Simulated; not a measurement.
# YN: band edges against volume, part 2 of 3

How do the gap and the masses of YN follow its volume? The cell was relaxed beforehand at this level; its volume lies 1.2 % over that of the starting entry.

DFT r2SCAN, scalar-relativistic, plane waves, PAW; PAW set soft_1.

So far, gap on the ground-state mesh (eV): step 2 (tight relaxation) 0.579; step 4 (band edges, V/V0 = 1) 0.579; step 6 (band edges, V/V0 = 0.98) 0.544; step 8 (band edges, V/V0 = 1.02) 0.611.

## 10. Band edges, V/V0 = 0.96

input.yaml reads:

```yaml
crystal:
  lattice:
    - [0.0, 2.4147399481, 2.4147399481]
    - [2.4147399481, 0.0, 2.4147399481]
    - [2.4147399481, 2.4147399481, 0.0]
  atoms:
    - { symbol: "Y", position: [0.0, 0.0, 0.0] }
    - { symbol: "N", position: [0.5, 0.5, 0.5] }
kpoints:
  mp_grid: { grid: [10, 10, 10] }
hamiltonian:
  xc: r2scan
  pseudopotentials: { kind: paw, paw: { folder: soft_1 } }
scf:
  occupations: { method: gaussian, width: 0.01 }
  n_extra_bands: 8
output:
  eigenvalues: true
  eigenstates:
    kpoints:
      - [0.0, 0.5, 0.5]
      - [0.0, 0.503074542, 0.503074542]
      - [0.003074542, 0.5, 0.503074542]
      - [0.003074542, 0.503074542, 0.5]
      - [0.00217403, 0.50217403, 0.50434806]
      - [-0.00217403, 0.50217403, 0.5]
      - [0.00217403, 0.50434806, 0.50217403]
      - [-0.00217403, 0.5, 0.50217403]
      [... 98 more points cut here ...]
basis:
  ecutwfc: 600.0
checkpoint:
  read: start.run
  write: ck
  compress: false
  write_wavefunctions: false
  write_every: 100000
```

Run with:

```bash
> dft run input.yaml --threads 4 --pin off --max-ram 9216MiB --backend cpu --events-out ev --progress --plain --runs-dir out
```

Numbers of over 12 decimals in the logs are rounded to 6 here.

The log of the run:

```text
[...]
Crystal: 2 atoms, lattice volume = 28.161 Å³
Basis set: ecut = 600 eV, 941 PW (Γ), exchange–correlation on 120×120×120 points (64 copies of the dense FFT grid, shifted against one another)
Bands: 16, of which v1, the nominal top of the filled ones, is band 8 counted from 1 (7 counted from 0)
Symmetry: 48 space group operations
[...]
k-points: 47 of 1000
[...]
--- Band table (eV; the first three rows and the last of 47) ---
  k-point 0: bands = [... 4 lower, -1.3463, 12.4098, 12.4098, 12.4098, 16.0256, 16.0256, 16.0256, 17.6317, ... 4 higher]
  k-point 1: bands = [... 4 lower, -1.1510, 11.7989, 12.0516, 12.0516, 16.1194, 16.2864, 16.2864, 18.1992, ... 4 higher]
  k-point 2: bands = [... 4 lower, -0.6604, 10.5753, 11.3185, 11.3185, 16.3875, 16.9836, 16.9836, 19.4377, ... 4 higher]
  k-point 46: bands = [... 4 lower, -0.4826, 10.3072, 10.8819, 11.0019, 15.8979, 18.0474, 20.5496, 21.1150, ... 4 higher]
[key lines of the parts left out:]
SCF converged after 2 iterations
Free energy (F): -4248.473162 eV
Fermi energy:    12.662941 eV
```

Run time: 1.4 s. Hardware: 4 threads of Intel Xeon Platinum 8488C (Sapphire Rapids), shared host; peak memory 0.45 GiB.

Principal masses from central differences at 0.008 and 0.03 1/Å; none where several bands meet, where no mass tensor could be fitted or where the gap at the point is too small for a parabola. Band extrema:

| band | point | k1 | k2 | k3 | valleys in the zone | degeneracy | E - E_VBM (eV) | direct gap there (eV) | m1 (m_e) | m2 (m_e) | m3 (m_e) | DOS mass of one valley (m_e) | conductivity mass (m_e) | non-parabolicity (1/eV) |
| --- | --- | --- | --- | --- | --- | --- | --- | --- | --- | --- | --- | --- | --- | --- |
| conduction | X | 0 | 0.5 | 0.5 | 3 | 1 | 0.5063 | 0.8703 | 0.132 | 0.132 | 1.24 | 0.279 | 0.189 | - |
| valence | Γ | 0 | 0 | 0 | 1 | 3 | 0 | 3.616 | - | - | - | - | - | - |

The gap is 0.506 eV, -72 meV against the first member of the series.

## 11. Cell, V/V0 = 1.04

The cell differs from the one that the last finished run ended in (a 3.415 → 3.507 Å, b 3.415 → 3.507 Å, c 3.415 → 3.507 Å).

input.yaml, the sections that differ from step 10:

```yaml
crystal:
  lattice:
    - [0.0, 2.4800345758, 2.4800345758]
    - [2.4800345758, 0.0, 2.4800345758]
    - [2.4800345758, 2.4800345758, 0.0]
  atoms:
    - { symbol: "Y", position: [0.0, 0.0, 0.0] }
    - { symbol: "N", position: [0.5, 0.5, 0.5] }
scf:
  occupations: { method: gaussian, width: 0.02 }
output:
  forces: true
  stress: true
  eigenvalues: true
# kpoints, hamiltonian, basis: as in step 10
# checkpoint: removed
```

The log of the run:

```text
[...]
Crystal: 2 atoms, lattice volume = 30.507 Å³
Basis set: ecut = 600 eV, 965 PW (Γ), exchange–correlation on 120×120×120 points (64 copies of the dense FFT grid, shifted against one another)
Bands: 12, of which v1, the nominal top of the filled ones, is band 8 counted from 1 (7 counted from 0)
Symmetry: 48 space group operations
[...]
k-points: 47 of 1000
[...]
--- Band table (eV; the first three rows and the last of 47) ---
  k-point 0: bands = [... 4 lower, -2.2629, 11.2976, 11.2976, 11.2976, 14.7846, 14.7846, 14.7846, 15.7474]
  k-point 1: bands = [... 4 lower, -2.1089, 10.7012, 10.9769, 10.9769, 14.8629, 15.0222, 15.0222, 16.3226]
  k-point 2: bands = [... 4 lower, -1.7138, 9.5332, 10.3144, 10.3144, 15.0916, 15.6562, 15.6562, 17.5497]
  k-point 46: bands = [... 4 lower, -1.4774, 9.3344, 9.6850, 9.8605, 14.6619, 16.6274, 18.6896, 19.3390]
[key lines of the parts left out:]
SCF converged after 8 iterations
Free energy (F): -4248.476601 eV
Fermi energy:    11.617855 eV
P = ⅓ Tr σ = -6.1243 GPa (-61.243 kbar)
```

It took 1.4 s on 4 threads; peak memory 0.48 GiB.

The pressure is -6.12 GPa.

The run ends at a pressure of -6.12 GPa.

## 12. Band edges, V/V0 = 1.04

input.yaml, the sections that differ from step 11:

```yaml
scf:
  occupations: { method: gaussian, width: 0.01 }
  n_extra_bands: 8
output:
  eigenvalues: true
  eigenstates:
    kpoints:
      - [0.0, 0.5, 0.5]
      - [0.0, 0.503157678, 0.503157678]
      - [0.003157678, 0.5, 0.503157678]
      - [0.003157678, 0.503157678, 0.5]
      - [0.002232816, 0.502232816, 0.504465631]
      - [-0.002232816, 0.502232816, 0.5]
      - [0.002232816, 0.504465631, 0.502232816]
      - [-0.002232816, 0.5, 0.502232816]
      [... 98 more points cut here ...]
checkpoint:
  read: start.run
  write: ck
  compress: false
  write_wavefunctions: false
  write_every: 100000
# crystal, kpoints, hamiltonian, basis: as in step 11
```

The log of the run:

```text
[...]
Crystal: 2 atoms, lattice volume = 30.507 Å³
Basis set: ecut = 600 eV, 965 PW (Γ), exchange–correlation on 120×120×120 points (64 copies of the dense FFT grid, shifted against one another)
Bands: 16, of which v1, the nominal top of the filled ones, is band 8 counted from 1 (7 counted from 0)
Symmetry: 48 space group operations
[...]
k-points: 47 of 1000
[...]
--- Band table (eV; the first three rows and the last of 47) ---
  k-point 0: bands = [... 4 lower, -2.2627, 11.2979, 11.2979, 11.2979, 14.7845, 14.7845, 14.7845, 15.7475, ... 4 higher]
  k-point 1: bands = [... 4 lower, -2.1087, 10.7014, 10.9771, 10.9771, 14.8629, 15.0221, 15.0221, 16.3227, ... 4 higher]
  k-point 2: bands = [... 4 lower, -1.7135, 9.5334, 10.3146, 10.3146, 15.0916, 15.6562, 15.6562, 17.5499, ... 4 higher]
  k-point 46: bands = [... 4 lower, -1.4771, 9.3346, 9.6852, 9.8607, 14.6620, 16.6275, 18.6896, 19.3389, ... 4 higher]
[key lines of the parts left out:]
SCF converged after 2 iterations
Free energy (F): -4248.476601 eV
Fermi energy:    11.617983 eV
```

It took 1.7 s on 4 threads; peak memory 0.46 GiB; 5.6 s of CPU time.

Principal masses from central differences at 0.008 and 0.03 1/Å; none where several bands meet, where no mass tensor could be fitted or where the gap at the point is too small for a parabola. Band extrema:

| band | point | k1 | k2 | k3 | valleys in the zone | degeneracy | E - E_VBM (eV) | direct gap there (eV) | m1 (m_e) | m2 (m_e) | m3 (m_e) | DOS mass of one valley (m_e) | conductivity mass (m_e) | non-parabolicity (1/eV) |
| --- | --- | --- | --- | --- | --- | --- | --- | --- | --- | --- | --- | --- | --- | --- |
| conduction | X | 0 | 0.5 | 0.5 | 3 | 1 | 0.6402 | 1.072 | 0.159 | 0.159 | 1.27 | 0.318 | 0.225 | - |
| valence | Γ | 0 | 0 | 0 | 1 | 3 | 0 | 3.487 | - | - | - | - | - | - |

The gap is 0.640 eV, +62 meV against the first member of the series.

## 13. Cell, V/V0 = 0.94

The cell differs from the one that the last finished run ended in (a 3.507 → 3.391 Å, b 3.507 → 3.391 Å, c 3.507 → 3.391 Å).

input.yaml, the sections that differ from step 12:

```yaml
crystal:
  lattice:
    - [0.0, 2.3978531023, 2.3978531023]
    - [2.3978531023, 0.0, 2.3978531023]
    - [2.3978531023, 2.3978531023, 0.0]
  atoms:
    - { symbol: "Y", position: [0.0, 0.0, 0.0] }
    - { symbol: "N", position: [0.5, 0.5, 0.5] }
scf:
  occupations: { method: gaussian, width: 0.02 }
output:
  forces: true
  stress: true
  eigenvalues: true
# kpoints, hamiltonian, basis: as in step 12
# checkpoint: removed
```

The log of the run:

```text
[...]
Crystal: 2 atoms, lattice volume = 27.574 Å³
Basis set: ecut = 600 eV, 941 PW (Γ), exchange–correlation on 120×120×120 points (64 copies of the dense FFT grid, shifted against one another)
Bands: 12, of which v1, the nominal top of the filled ones, is band 8 counted from 1 (7 counted from 0)
Symmetry: 48 space group operations
[...]
k-points: 47 of 1000
[...]
--- Band table (eV; the first three rows and the last of 47) ---
  k-point 0: bands = [... 4 lower, -1.0898, 12.7159, 12.7159, 12.7159, 16.3631, 16.3631, 16.3631, 18.1521]
  k-point 1: bands = [... 4 lower, -0.8818, 12.1008, 12.3470, 12.3470, 16.4606, 16.6304, 16.6304, 18.7182]
  k-point 2: bands = [... 4 lower, -0.3626, 10.8625, 11.5940, 11.5940, 16.7396, 17.3449, 17.3449, 19.9594]
  k-point 46: bands = [... 4 lower, -0.2058, 10.5751, 11.2183, 11.3208, 16.2349, 18.4341, 21.0609, 21.6012]
[key lines of the parts left out:]
SCF converged after 8 iterations
Free energy (F): -4248.437662 eV
Fermi energy:    12.948891 eV
P = ⅓ Tr σ = 11.9310 GPa (119.310 kbar)
```

Wall time 1.3 s (4 threads); peak memory 0.49 GiB; 3.8 s of CPU time.

The pressure is 11.93 GPa.

The run ends at a pressure of 11.93 GPa.

## 14. Band edges, V/V0 = 0.94

input.yaml, the sections that differ from step 13:

```yaml
scf:
  occupations: { method: gaussian, width: 0.01 }
  n_extra_bands: 8
output:
  eigenvalues: true
  eigenstates:
    kpoints:
      - [0.0, 0.5, 0.5]
      - [0.0, 0.503053041, 0.503053041]
      - [0.003053041, 0.5, 0.503053041]
      - [0.003053041, 0.503053041, 0.5]
      - [0.002158826, 0.502158826, 0.504317653]
      - [-0.002158826, 0.502158826, 0.5]
      - [0.002158826, 0.504317653, 0.502158826]
      - [-0.002158826, 0.5, 0.502158826]
      [... 98 more points cut here ...]
checkpoint:
  read: start.run
  write: ck
  compress: false
  write_wavefunctions: false
  write_every: 100000
# crystal, kpoints, hamiltonian, basis: as in step 13
```

The log of the run:

```text
[...]
Crystal: 2 atoms, lattice volume = 27.574 Å³
Basis set: ecut = 600 eV, 941 PW (Γ), exchange–correlation on 120×120×120 points (64 copies of the dense FFT grid, shifted against one another)
Bands: 16, of which v1, the nominal top of the filled ones, is band 8 counted from 1 (7 counted from 0)
Symmetry: 48 space group operations
[...]
k-points: 47 of 1000
[...]
--- Band table (eV; the first three rows and the last of 47) ---
  k-point 0: bands = [... 4 lower, -1.0895, 12.7162, 12.7162, 12.7162, 16.3631, 16.3631, 16.3631, 18.1522, ... 4 higher]
  k-point 1: bands = [... 4 lower, -0.8815, 12.1011, 12.3473, 12.3473, 16.4606, 16.6303, 16.6303, 18.7184, ... 4 higher]
  k-point 2: bands = [... 4 lower, -0.3623, 10.8628, 11.5943, 11.5943, 16.7396, 17.3449, 17.3449, 19.9596, ... 4 higher]
  k-point 46: bands = [... 4 lower, -0.2055, 10.5753, 11.2185, 11.3210, 16.2350, 18.4341, 21.0609, 21.6011, ... 4 higher]
[key lines of the parts left out:]
SCF converged after 2 iterations
Free energy (F): -4248.437662 eV
Fermi energy:    12.949037 eV
```

The job ended after 1.4 s (4 threads; peak memory 0.45 GiB; 4.6 s of CPU time).

Principal masses from central differences at 0.008 and 0.03 1/Å; none where several bands meet, where no mass tensor could be fitted or where the gap at the point is too small for a parabola. Band extrema:

| band | point | k1 | k2 | k3 | valleys in the zone | degeneracy | E - E_VBM (eV) | direct gap there (eV) | m1 (m_e) | m2 (m_e) | m3 (m_e) | DOS mass of one valley (m_e) | conductivity mass (m_e) | non-parabolicity (1/eV) |
| --- | --- | --- | --- | --- | --- | --- | --- | --- | --- | --- | --- | --- | --- | --- |
| conduction | X | 0 | 0.5 | 0.5 | 3 | 1 | 0.4657 | 0.8077 | 0.125 | 0.125 | 1.24 | 0.268 | 0.178 | - |
| valence | Γ | 0 | 0 | 0 | 1 | 3 | 0 | 3.647 | - | - | - | - | - | - |

The gap is 0.466 eV, -113 meV against the first member of the series.

## 15. Cell, V/V0 = 1.06

The cell differs from the one that the last finished run ended in (a 3.391 → 3.530 Å, b 3.391 → 3.530 Å, c 3.391 → 3.530 Å).

input.yaml, the sections that differ from step 14:

```yaml
crystal:
  lattice:
    - [0.0, 2.4958314003, 2.4958314003]
    - [2.4958314003, 0.0, 2.4958314003]
    - [2.4958314003, 2.4958314003, 0.0]
  atoms:
    - { symbol: "Y", position: [0.0, 0.0, 0.0] }
    - { symbol: "N", position: [0.5, 0.5, 0.5] }
scf:
  occupations: { method: gaussian, width: 0.02 }
output:
  forces: true
  stress: true
  eigenvalues: true
# kpoints, hamiltonian, basis: as in step 14
# checkpoint: removed
```

The log of the run:

```text
[...]
Crystal: 2 atoms, lattice volume = 31.094 Å³
Basis set: ecut = 600 eV, 1037 PW (Γ), exchange–correlation on 120×120×120 points (64 copies of the dense FFT grid, shifted against one another)
Bands: 12, of which v1, the nominal top of the filled ones, is band 8 counted from 1 (7 counted from 0)
Symmetry: 48 space group operations
[...]
k-points: 47 of 1000
[...]
--- Band table (eV; the first three rows and the last of 47) ---
  k-point 0: bands = [... 4 lower, -2.4681, 11.0449, 11.0449, 11.0449, 14.4987, 14.4987, 14.4987, 15.3204]
  k-point 1: bands = [... 4 lower, -2.3224, 10.4516, 10.7324, 10.7324, 14.5729, 14.7311, 14.7311, 15.8984]
  k-point 2: bands = [... 4 lower, -1.9471, 9.2967, 10.0856, 10.0856, 14.7927, 15.3506, 15.3506, 17.1225]
  k-point 46: bands = [... 4 lower, -1.7013, 9.1135, 9.4185, 9.6049, 14.3780, 16.3010, 18.2660, 18.9326]
[key lines of the parts left out:]
SCF converged after 8 iterations
Free energy (F): -4248.449302 eV
Fermi energy:    11.378816 eV
P = ⅓ Tr σ = -8.7427 GPa (-87.427 kbar)
```

Run time: 1.4 s. Hardware: 4 threads; peak memory 0.49 GiB.

The pressure is -8.74 GPa.

The run ends at a pressure of -8.74 GPa.

## 16. Band edges, V/V0 = 1.06

input.yaml, the sections that differ from step 15:

```yaml
scf:
  occupations: { method: gaussian, width: 0.01 }
  n_extra_bands: 8
output:
  eigenvalues: true
  eigenstates:
    kpoints:
      - [0.0, 0.5, 0.5]
      - [0.0, 0.503177791, 0.503177791]
      - [0.003177791, 0.5, 0.503177791]
      - [0.003177791, 0.503177791, 0.5]
      - [0.002247038, 0.502247038, 0.504494075]
      - [-0.002247038, 0.502247038, 0.5]
      - [0.002247038, 0.504494075, 0.502247038]
      - [-0.002247038, 0.5, 0.502247038]
      [... 98 more points cut here ...]
checkpoint:
  read: start.run
  write: ck
  compress: false
  write_wavefunctions: false
  write_every: 100000
# crystal, kpoints, hamiltonian, basis: as in step 15
```

The log of the run:

```text
[...]
Crystal: 2 atoms, lattice volume = 31.094 Å³
Basis set: ecut = 600 eV, 1037 PW (Γ), exchange–correlation on 120×120×120 points (64 copies of the dense FFT grid, shifted against one another)
Bands: 16, of which v1, the nominal top of the filled ones, is band 8 counted from 1 (7 counted from 0)
Symmetry: 48 space group operations
[...]
k-points: 47 of 1000
[...]
--- Band table (eV; the first three rows and the last of 47) ---
  k-point 0: bands = [... 4 lower, -2.4679, 11.0452, 11.0452, 11.0452, 14.4987, 14.4987, 14.4987, 15.3204, ... 4 higher]
  k-point 1: bands = [... 4 lower, -2.3222, 10.4518, 10.7327, 10.7327, 14.5728, 14.7310, 14.7310, 15.8985, ... 4 higher]
  k-point 2: bands = [... 4 lower, -1.9469, 9.2968, 10.0858, 10.0858, 14.7927, 15.3506, 15.3506, 17.1226, ... 4 higher]
  k-point 46: bands = [... 4 lower, -1.7010, 9.1136, 9.4187, 9.6050, 14.3781, 16.3011, 18.2660, 18.9325, ... 4 higher]
[key lines of the parts left out:]
SCF converged after 2 iterations
Free energy (F): -4248.449302 eV
Fermi energy:    11.378929 eV
```

It took 1.6 s on 4 threads; peak memory 0.46 GiB; 5.2 s of CPU time.

Principal masses from central differences at 0.008 and 0.03 1/Å; none where several bands meet, where no mass tensor could be fitted or where the gap at the point is too small for a parabola. Band extrema:

| band | point | k1 | k2 | k3 | valleys in the zone | degeneracy | E - E_VBM (eV) | direct gap there (eV) | m1 (m_e) | m2 (m_e) | m3 (m_e) | DOS mass of one valley (m_e) | conductivity mass (m_e) | non-parabolicity (1/eV) |
| --- | --- | --- | --- | --- | --- | --- | --- | --- | --- | --- | --- | --- | --- | --- |
| conduction | X | 0 | 0.5 | 0.5 | 3 | 1 | 0.6675 | 1.112 | 0.165 | 0.165 | 1.28 | 0.326 | 0.232 | - |
| valence | Γ | 0 | 0 | 0 | 1 | 3 | 0 | 3.454 | - | - | - | - | - | - |

The gap is 0.667 eV, +89 meV against the first member of the series.

## 17. Cell, V/V0 = 0.91

The cell differs from the one that the last finished run ended in (a 3.530 → 3.355 Å, b 3.530 → 3.355 Å, c 3.530 → 3.355 Å).

input.yaml, the sections that differ from step 16:

```yaml
crystal:
  lattice:
    - [0.0, 2.3720677372, 2.3720677372]
    - [2.3720677372, 0.0, 2.3720677372]
    - [2.3720677372, 2.3720677372, 0.0]
  atoms:
    - { symbol: "Y", position: [0.0, 0.0, 0.0] }
    - { symbol: "N", position: [0.5, 0.5, 0.5] }
scf:
  occupations: { method: gaussian, width: 0.02 }
output:
  forces: true
  stress: true
  eigenvalues: true
# kpoints, hamiltonian, basis: as in step 16
# checkpoint: removed
```

The log of the run:

```text
[...]
Crystal: 2 atoms, lattice volume = 26.694 Å³
Basis set: ecut = 600 eV, 893 PW (Γ), exchange–correlation on 108×108×108 points (64 copies of the dense FFT grid, shifted against one another)
Bands: 12, of which v1, the nominal top of the filled ones, is band 8 counted from 1 (7 counted from 0)
Symmetry: 48 space group operations
[...]
k-points: 47 of 1000
[...]
--- Band table (eV; the first three rows and the last of 47) ---
  k-point 0: bands = [... 4 lower, -0.6803, 13.1997, 13.1997, 13.1997, 16.8925, 16.8925, 16.8925, 18.9748]
  k-point 1: bands = [... 4 lower, -0.4506, 12.5778, 12.8135, 12.8135, 16.9955, 17.1697, 17.1697, 19.5394]
  k-point 2: bands = [... 4 lower, 0.1156, 11.3168, 12.0287, 12.0287, 17.2916, 17.9116, 17.9116, 20.7844]
  k-point 46: bands = [... 4 lower, 0.2349, 10.9987, 11.7558, 11.8287, 16.7642, 19.0411, 21.8673, 22.3662]
[key lines of the parts left out:]
SCF converged after 8 iterations
Free energy (F): -4248.352004 eV
Fermi energy:    13.399148 eV
P = ⅓ Tr σ = 19.4521 GPa (194.521 kbar)
```

Run time: 1 s. Hardware: 4 threads; peak memory 0.45 GiB.

The pressure is 19.45 GPa.

The run ends at a pressure of 19.45 GPa.

[end of part 2 of 3]

[Launcher and loader lines and one remark on files are left out of these logs.]

[Logs are printed without paths, hosts, clocks, repeated set-up lines and the standing remarks that a program may print on its own settings, such as how far it seeks lower states.]

[Hosts, paths, dates, database ids (printed as entryN), source tags and the programs' standing remarks are cut or masked in the printed files.]
